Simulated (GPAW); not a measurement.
## Optical spectrum of AgCl (Chlorargyrite), level by level

Settings are changed, step by step, from a base run on AgCl (Chlorargyrite). The cell comes from an older database entry, whose edges can differ from later determinations, mostly by under a per cent.

Method: DFT, PBE, plane-wave PAW (GPAW data sets), scalar-relativistic, RPA, optical limit, in GPAW 26.7.0.

The database entry behind the starting cell differs from later determinations by our own check (an axis about 1.4 % short against later determinations), so it need not match the best structure at ambient conditions.

## (1) Starting point

It takes space group Fm-3m (No. 225, cubic). Conventional cell: a = 5.470 Å, b = 5.470 Å, c = 5.470 Å, α = 90.00°, β = 90.00°, γ = 90.00°. Nearest to Ag lie 6 Cl at 2.73 Å. Nearest to Cl lie 6 Ag at 2.73 Å. Farther neighbours and most contacts between anions are not listed.

## (2) Ground state

First the ground state: is it a metal or has it a gap?

This step: DFT, PBE, plane-wave PAW (GPAW data sets), scalar-relativistic, ground state (GPAW 26.7.0).

Contents of gs.py:

```python
from ase import Atoms
from ase.dft.bandgap import bandgap
from gpaw import GPAW, PW, FermiDirac

atoms = Atoms(['Ag', 'Cl'],
              cell=[[0.000000000000, 2.735000000000, 2.735000000000],
                    [2.735000000000, 0.000000000000, 2.735000000000],
                    [2.735000000000, 2.735000000000, 0.000000000000]],
              scaled_positions=[[0.000000000000, 0.000000000000, 0.000000000000],
                                [0.500000000000, 0.500000000000, 0.500000000000]],
              pbc=[True, True, True])
atoms.calc = GPAW(mode=PW(500), xc='PBE', kpts={'size': (7, 7, 7), 'gamma': True},
                  occupations=FermiDirac(0.05), maxiter=150, txt='gs.txt')
print('energy (eV)', atoms.get_potential_energy())
print('Fermi level (eV)', atoms.calc.get_fermi_level())
print('valence electrons', atoms.calc.get_number_of_electrons())
print('gap (eV)', bandgap(atoms.calc, output=None)[0])
print('direct gap (eV)', bandgap(atoms.calc, direct=True, output=None)[0])
atoms.calc.write('gs.gpw')
```

Launch:

```
> OMP_NUM_THREADS=1 python gs.py
```

Numbers of over 12 decimals in the logs are rounded to 6 here.

Output:

```text
__  _  _
 | _ |_)|_||  |
 |__||  | ||/\| - 26.7.0

Versions:
  Python: 3.12.14
  ASE:    3.29.0
  Numpy:  2.5.5
  Scipy:  1.18.1
  Libxc:  7.0.0

Input parameters:
  mode=PW(ecut=500.0),
  kpts=MonkhorstPack(size=(7, 7, 7), gamma=True),
  maxiter=150,
  occupations=Occupations(name='fermi-dirac', width=0.05, fixmagmom=False),
  xc=XC(name='PBE')

Diagonalizing LCAO Hamiltonian
Converting LCAO to pw mode

[...]
|         14 |        15.253 |     0.000 |
|         15 |        15.253 |     0.000 |

Gap: 0.965 eV
Transition (v -> c):
  (s=0, k=19, n=11, [0.43, 0.43, 0.43]) -> (s=0, k=0, n=12, [0.00, 0.00, 0.00])
Direct/indirect transitions are different
Direct gap: 3.373 eV
Transition at: (s=0, k=2, n=11, [0.14, 0.14, 0.14])

--- standard output ---
energy (eV) -5.454807
Fermi level (eV) 5.073821
valence electrons 24.0
gap (eV) 0.965006
direct gap (eV) 3.373004
[key lines of the parts left out:]
Converged in 8 steps
Free energy:      -5.454808
dipole moment: (-16.666937, -16.666937, -16.666937)  # |e|*Ang
```

Elapsed: 5.1 s, on 1 thread of Arm Neoverse V2, shared host; peak memory 0.12 GiB.

Read-outs, printed or worked out from the files:

- energy: -5.455 eV
- Fermi energy: 5.074 eV
- gap on the k-mesh: 0.9650 eV
- direct gap on the mesh: 3.373 eV
- electrons: 24

There is a gap, 0.97 eV on this mesh (points off the mesh can give less), so no carriers' term is needed.

## (3) Bands for the response

The response needs many more empty bands than the density does.

This step: DFT, PBE, plane-wave PAW (GPAW data sets), scalar-relativistic, bands at fixed density (GPAW 26.7.0).

Contents of nscf.py:

```python
from ase.dft.bandgap import bandgap
from gpaw import GPAW, FermiDirac

calc = GPAW('gs.gpw').fixed_density(kpts={'size': (12, 12, 12), 'gamma': True}, nbands=40, convergence={'bands': 34},
                                    occupations=FermiDirac(0.001), txt='nscf.txt')
print('gap (eV)', bandgap(calc, output=None)[0])
print('direct gap (eV)', bandgap(calc, direct=True, output=None)[0])
print('top band over the Fermi level (eV)', min(calc.get_eigenvalues(kpt=k)[33] for k in range(len(calc.get_ibz_k_points()))) - calc.get_fermi_level())
calc.write('full.gpw', mode='all')
```

Launch:

```
> OMP_NUM_THREADS=1 python nscf.py
```

Output:

```text
Diagonalizing LCAO Hamiltonian
Converting LCAO to pw mode
convergence criteria:
- Maximum integral of absolute [eigenst]ate change: 4e-08 eV^2 / valence electron
maximum number of iterations: 150

SCF iterations
|iter     |      energy | eigst |  dens |
|iter:   1||             | +3.33 |       |
|iter:   2||             | +1.74 |       |
|iter:   3||             | +0.59 |       |
[...]
|iter:  10||             | -5.99 |       |
|iter:  11||             | -6.83 |       |
|iter:  12||             | -7.45c|       |
SCF steps: 12
  __  _  _
 | _ |_)|_||  |
 |__||  | ||/\| - 26.7.0

Versions:
  Python: 3.12.14
  ASE:    3.29.0
  Numpy:  2.5.5
  Scipy:  1.18.1
  Libxc:  7.0.0

Input parameters:
  mode=PW(ecut=500.0),
  convergence={'bands': 34},
  gpts=array([20, 20, 20]),
  kpts=MonkhorstPack(size=(12, 12, 12), gamma=True),
  maxiter=150,
  nbands=40,
  occupations=Occupations(name='fermi-dirac', width=0.001, fixmagmom=False),
  parallel={},
  xc=XC(name='PBE')

--- standard output ---
gap (eV) 0.882404
direct gap (eV) 3.189322
top band over the Fermi level (eV) 30.735629
```

Wall time 42 s (1 thread); peak memory 0.2 GiB.

Numbers from this step:

* gap on the k-mesh: 0.8824 eV
* direct gap on the mesh: 3.189 eV

## (4) Dielectric function, RPA

Local fields let the induced charge screen the field inside the cell, which as a rule lowers ε, most along directions where the density is uneven.

This step: DFT, PBE, plane-wave PAW (GPAW data sets), scalar-relativistic, RPA, optical limit (GPAW 26.7.0).

Contents of df.py:

```python
from gpaw.response.df import DielectricFunction

df = DielectricFunction('full.gpw', frequencies={'type': 'nonlinear', 'domega0': 0.03, 'omega2': 8},
                        ecut=50,
                        eta=0.1,
                        nbands=34,
                        txt='df.txt')
for direction in ['x']:
    df.get_dielectric_function(xc='RPA', direction=direction, filename=f'df_{direction}.csv')
```

Launch:

```
> OMP_NUM_THREADS=1 python df.py
```

Output:

```text
Using integrator: PointIntegrator
NonLinearFrequencyDescriptor(from 0.000 to 89.957 eV, 531 points)
Nonperiodic BCs:  [False False False]
Using integrator: PointIntegrator
NonLinearFrequencyDescriptor(from 0.000 to 89.957 eV, 531 points)
Nonperiodic BCs:  [False False False]

Calculating chi0 body with:
    Ground state adapter containing:
    Number of spins: 1
    Number of kpoints: 1728
    Number of irreducible kpoints: 72
    Number of completely occupied states: 12
    Number of partially occupied states: 12

    Linear response parametrization:
    q_c: [0.0, 0.0, 0.0]
[...]
Calculating chi0 optical extensions with:
    Ground state adapter containing:
    Number of spins: 1
    Number of kpoints: 1728
    Number of irreducible kpoints: 72
    Number of completely occupied states: 12
    Number of partially occupied states: 12

    Linear response parametrization:
    Number of frequency points: 531
    Planewave cutoff: 50.0
    Number of bands: 34
    Number of planewaves: 27
    Broadening (eta): 0.1
Integrating chi0 head and wings.

Symmetries of q_c:
    Direct symmetries (Uq -> q): 48
    Indirect symmetries (TUq -> q): 0
In total 48 allowed symmetries.

72 groups of equivalent kpoints. 95.833333% reduction.

Integral kind: spectral function wings
```

The job ended after 7.1 s (1 thread; peak memory 0.24 GiB).

Read-outs, printed or worked out from the files:

| Quantity | Value |
| --- | --- |
| electronic dielectric constant ε∞, mean over x, y and z (by symmetry where fewer were run) | 4.907 |
| main peak of Im epsilon, first axis | 4.675 eV |

The Im ε, E ∥ x has structure finer than the step of the table below, so its rows give means over 1 eV, whole bins alone (the curve runs from 0 to 29.9 eV). Peaks (eV: height): 4.7: 7.53, 6.0: 4.56, 8.8: 4.66.

Values under the direct gap are tails of Lorentzian lines. Im ε, E ∥ x against photon energy; means over each step:

```tsv
photon energy (eV)	Im ε, E ∥ x
1	0.0283
2	0.0867
3	1.06
4	3.99
5	6.60
6	3.76
7	3.05
8	3.65
9	3.78
10	3.08
11	2.13
12	2.08
13	1.93
14	1.39
15	1.02
16	0.884
17	0.644
18	0.659
19	0.643
20	0.745
21	0.824
22	0.611
23	0.530
24	0.491
25	0.489
26	0.454
27	0.408
28	0.484
29	0.445
```

## (5) Broadening, 0.02 eV

The broadening is typed; it stands in for lifetimes and for the finite mesh, and it sets peak heights.

Edit df.py of step 4 so:

```diff
@@ -4,3 +4,3 @@
                         ecut=50,
-                        eta=0.1,
+                        eta=0.02,
                         nbands=34,
```

Launch:

```
> OMP_NUM_THREADS=1 python df.py
```

Output:

```text
Using integrator: PointIntegrator
NonLinearFrequencyDescriptor(from 0.000 to 89.957 eV, 531 points)
Nonperiodic BCs:  [False False False]
Using integrator: PointIntegrator
NonLinearFrequencyDescriptor(from 0.000 to 89.957 eV, 531 points)
Nonperiodic BCs:  [False False False]

Calculating chi0 body with:
    Ground state adapter containing:
    Number of spins: 1
    Number of kpoints: 1728
    Number of irreducible kpoints: 72
    Number of completely occupied states: 12
    Number of partially occupied states: 12

    Linear response parametrization:
    q_c: [0.0, 0.0, 0.0]
[...]
Calculating chi0 optical extensions with:
    Ground state adapter containing:
    Number of spins: 1
    Number of kpoints: 1728
    Number of irreducible kpoints: 72
    Number of completely occupied states: 12
    Number of partially occupied states: 12

    Linear response parametrization:
    Number of frequency points: 531
    Planewave cutoff: 50.0
    Number of bands: 34
    Number of planewaves: 27
    Broadening (eta): 0.02
Integrating chi0 head and wings.

Symmetries of q_c:
    Direct symmetries (Uq -> q): 48
    Indirect symmetries (TUq -> q): 0
In total 48 allowed symmetries.

72 groups of equivalent kpoints. 95.833333% reduction.

Integral kind: spectral function wings
```

It took 7.1 s on 1 thread; peak memory 0.24 GiB.

Read-outs, printed or worked out from the files:

```
electronic dielectric constant ε∞, mean over x, y and z (by symmetry where fewer were run) : 4.909
centre of weight of the strongest loss peak in the window                                  : 16.68 eV
```

The sum runs over mesh points 0.17 Å⁻¹ apart with no interpolation, so peaks are partly noise of the mesh and static values carry its error.

The Im ε has structure finer than the step of the table below, so its rows give means over 1 eV, whole bins alone (the curve runs from 0 to 29.9 eV). Peaks (eV: height): base run 4.7: 7.53, 6.0: 4.56, 8.8: 4.66; broadening, 0.02 eV 3.5: 6.93, 3.8: 6.60, 4.2: 6.55, 4.7: 10.4, 4.9: 8.43, 5.2: 9.26, 6.0: 6.03.

The runs together. Im ε against photon energy; means over each step:

```tsv
photon energy (eV)	base run	broadening, 0.02 eV
1	0.0283	0.00566
2	0.0867	0.0174
3	1.06	1.02
4	3.99	3.90
5	6.60	7.22
6	3.76	3.65
7	3.05	2.98
8	3.65	3.72
9	3.78	3.85
10	3.08	3.15
11	2.13	2.06
12	2.08	2.11
13	1.93	1.95
14	1.39	1.38
15	1.02	1.00
16	0.884	0.877
17	0.644	0.622
18	0.659	0.654
19	0.643	0.627
20	0.745	0.750
21	0.824	0.846
22	0.611	0.600
23	0.530	0.527
24	0.491	0.485
25	0.489	0.490
26	0.454	0.458
27	0.408	0.399
28	0.484	0.492
29	0.445	0.438
```

ε∞ stays at 4.91, at about the same cost with the bands' step included (this step alone took 7.1 s, against 7.1 s).

## (6) Bootstrap kernel with scissors of 1 eV

A long-range kernel whose strength is iterated with ε.

This step: DFT, PBE, plane-wave PAW (GPAW data sets), scalar-relativistic, linear-response TDDFT with the bootstrap kernel, optical limit (GPAW 26.7.0).

Contents of df.py:

```python
from gpaw.response.df import DielectricFunction

df = DielectricFunction('full.gpw', frequencies={'type': 'nonlinear', 'domega0': 0.03, 'omega2': 8},
                        ecut=50,
                        eta=0.1,
                        nbands=34,
                        eshift=1,
                        txt='df.txt')
for direction in ['x']:
    df.get_dielectric_function(xc='Bootstrap', direction=direction, filename=f'df_{direction}.csv')
```

Launch:

```
> OMP_NUM_THREADS=1 python df.py
```

Output:

```text
Using integrator: PointIntegrator
NonLinearFrequencyDescriptor(from 0.000 to 89.957 eV, 531 points)
Nonperiodic BCs:  [False False False]
Using integrator: PointIntegrator
NonLinearFrequencyDescriptor(from 0.000 to 89.957 eV, 531 points)
Nonperiodic BCs:  [False False False]

Calculating chi0 body with:
    Ground state adapter containing:
    Number of spins: 1
    Number of kpoints: 1728
    Number of irreducible kpoints: 72
    Number of completely occupied states: 12
    Number of partially occupied states: 12

    Linear response parametrization:
    q_c: [0.0, 0.0, 0.0]
[...]
Calculating chi0 optical extensions with:
    Ground state adapter containing:
    Number of spins: 1
    Number of kpoints: 1728
    Number of irreducible kpoints: 72
    Number of completely occupied states: 12
    Number of partially occupied states: 12

    Linear response parametrization:
    Number of frequency points: 531
    Planewave cutoff: 50.0
    Number of bands: 34
    Number of planewaves: 27
    Broadening (eta): 0.1
Integrating chi0 head and wings.

Symmetries of q_c:
    Direct symmetries (Uq -> q): 48
    Indirect symmetries (TUq -> q): 0
In total 48 allowed symmetries.

72 groups of equivalent kpoints. 95.833333% reduction.

Integral kind: spectral function wings
```

Run time: 7.3 s. Hardware: 1 thread; peak memory 0.24 GiB.

This step gave:

| Quantity | Value |
| --- | --- |
| electronic dielectric constant ε∞, mean over x, y and z (by symmetry where fewer were run) | 5.127 |
| main peak of Im epsilon, first axis | 5.551 eV |

The Im ε has structure finer than the step of the table below, so its rows give means over 1 eV, whole bins alone (the curve runs from 0 to 29.9 eV). Peaks (eV: height): base run 4.7: 7.53, 6.0: 4.56, 8.8: 4.66; bootstrap kernel with scissors of 1 eV 4.5: 6.66, 4.8: 8.34, 5.6: 10.7, 7.0: 4.95, 9.2: 4.52.

The runs together. Im ε against photon energy; means over each step:

```tsv
photon energy (eV)	base run	bootstrap kernel with scissors of 1 eV
1	0.0283	0.0228
2	0.0867	0.0585
3	1.06	0.158
4	3.99	2.35
5	6.60	7.70
6	3.76	7.49
7	3.05	3.91
8	3.65	3.19
9	3.78	4.01
10	3.08	3.51
11	2.13	2.84
12	2.08	1.87
13	1.93	1.95
14	1.39	1.71
15	1.02	1.22
16	0.884	0.932
17	0.644	0.809
18	0.659	0.606
19	0.643	0.635
20	0.745	0.626
21	0.824	0.741
22	0.611	0.786
23	0.530	0.581
24	0.491	0.509
25	0.489	0.477
26	0.454	0.473
27	0.408	0.436
28	0.484	0.402
29	0.445	0.472
```

ε∞ goes from 4.91 to 5.13 and the main peak goes from 4.67 to 5.55 eV, at about the same cost with the bands' step included (this step alone took 7.3 s, against 7.1 s). Kernel and scissors change together here, so their effects are mixed.

## (7) Scissors of 1.5 eV

A scissors shift moves all empty bands up rigidly, as a cheap stand-in for the quasiparticle correction.

This step: DFT, PBE, plane-wave PAW (GPAW data sets), scalar-relativistic, RPA, optical limit (GPAW 26.7.0).

Contents of df.py:

```python
from gpaw.response.df import DielectricFunction

df = DielectricFunction('full.gpw', frequencies={'type': 'nonlinear', 'domega0': 0.03, 'omega2': 8},
                        ecut=50,
                        eta=0.1,
                        nbands=34,
                        eshift=1.5,
                        txt='df.txt')
for direction in ['x']:
    df.get_dielectric_function(xc='RPA', direction=direction, filename=f'df_{direction}.csv')
```

Launch:

```
> OMP_NUM_THREADS=1 python df.py
```

Output:

```text
Using integrator: PointIntegrator
NonLinearFrequencyDescriptor(from 0.000 to 89.957 eV, 531 points)
Nonperiodic BCs:  [False False False]
Using integrator: PointIntegrator
NonLinearFrequencyDescriptor(from 0.000 to 89.957 eV, 531 points)
Nonperiodic BCs:  [False False False]

Calculating chi0 body with:
    Ground state adapter containing:
    Number of spins: 1
    Number of kpoints: 1728
    Number of irreducible kpoints: 72
    Number of completely occupied states: 12
    Number of partially occupied states: 12

    Linear response parametrization:
    q_c: [0.0, 0.0, 0.0]
[...]
Calculating chi0 optical extensions with:
    Ground state adapter containing:
    Number of spins: 1
    Number of kpoints: 1728
    Number of irreducible kpoints: 72
    Number of completely occupied states: 12
    Number of partially occupied states: 12

    Linear response parametrization:
    Number of frequency points: 531
    Planewave cutoff: 50.0
    Number of bands: 34
    Number of planewaves: 27
    Broadening (eta): 0.1
Integrating chi0 head and wings.

Symmetries of q_c:
    Direct symmetries (Uq -> q): 48
    Indirect symmetries (TUq -> q): 0
In total 48 allowed symmetries.

72 groups of equivalent kpoints. 95.833333% reduction.

Integral kind: spectral function wings
```

The job ended after 7.2 s (1 thread; peak memory 0.24 GiB).

Numbers from this step:

* electronic dielectric constant ε∞, mean over x, y and z (by symmetry where fewer were run): 4.170
* main peak of Im epsilon, first axis: 6.178 eV

The Im ε has structure finer than the step of the table below, so its rows give means over 1 eV, whole bins alone (the curve runs from 0 to 29.9 eV). Peaks (eV: height): base run 4.7: 7.53, 6.0: 4.56, 8.8: 4.66; scissors of 1.5 eV 6.2: 7.57, 7.6: 4.60, 10.3: 4.69.

The runs together. The Im ε by photon energy; means over each step:

```tsv
photon energy (eV)	base run	scissors of 1.5 eV
1	0.0283	0.0117
2	0.0867	0.0278
3	1.06	0.0593
4	3.99	0.204
5	6.60	2.52
6	3.76	5.89
7	3.05	4.88
8	3.65	3.63
9	3.78	3.04
10	3.08	4.21
11	2.13	3.11
12	2.08	2.90
13	1.93	1.85
14	1.39	2.10
15	1.02	1.70
16	0.884	1.17
17	0.644	1.01
18	0.659	0.745
19	0.643	0.620
20	0.745	0.682
21	0.824	0.660
22	0.611	0.858
23	0.530	0.710
24	0.491	0.591
25	0.489	0.499
26	0.454	0.508
27	0.408	0.489
28	0.484	0.402
29	0.445	0.474
```

ε∞ goes from 4.91 to 4.17 and the main peak goes from 4.67 to 6.18 eV, at about the same cost with the bands' step included (this step alone took 7.2 s, against 7.1 s).

## (8) The ladder

Times include the step that made the bands; memory is that of the last step alone.

Times are for 1 thread of Arm Neoverse V2, shared host. Results by setting:

```tsv
no.	run	electronic dielectric constant ε∞, mean over x, y and z (by symmetry where fewer were run)	time	memory (GiB)
1	dielectric function, RPA	4.907	50 s	0.24
2	broadening, 0.02 eV (k not converged)	4.909	50 s	0.24
3	bootstrap kernel with scissors of 1 eV	5.127	50 s	0.24
4	scissors of 1.5 eV	4.170	50 s	0.24
```

## (9) Outcome

```
electronic dielectric constant ε∞, mean over x, y and z (by symmetry where fewer were run) (RPA) : 4.91
main peak of Im epsilon, first axis                                                              : 4.67 eV
```

What this shows: ε∞ moves most in “scissors of 1.5 eV” (-15 %) and “bootstrap kernel with scissors of 1 eV” (+4 %). It changes by under 1 % in “broadening, 0.02 eV”. On the mesh the gap is 0.88 eV and the least direct gap 3.19 eV, so on this mesh the band edges lie at different points. Across the runs of step 8 the electronic dielectric constant ε∞, mean over x, y and z (by symmetry where fewer were run) runs from 4.17 (scissors of 1.5 eV) to 5.13 (bootstrap kernel with scissors of 1 eV). In the base spectrum excitons and phonon-assisted transitions are missing; PBE gaps are as a rule too small, which pulls the onset down and ε∞ up. Long-range and bootstrap kernels model the attraction of electron and hole only roughly. The sum runs over mesh points, so small or evenly spaced maxima can still be ripples of the mesh. In this version of GPAW the matrix elements of the optical limit are incomplete, which can lower ε − 1 by up to a tenth where first-row anions or d states rule, and shift it by more in d metals.

[Machine, clock and banner lines and Python warnings are left out of the logs.]

[Logs are printed without paths, hosts, clocks, repeated set-up lines and the standing remarks that a program may print on its own settings, such as how far it seeks lower states.]

[Hosts, paths, dates, database ids (printed as entryN), source tags and the programs' standing remarks are cut or masked in the printed files.]
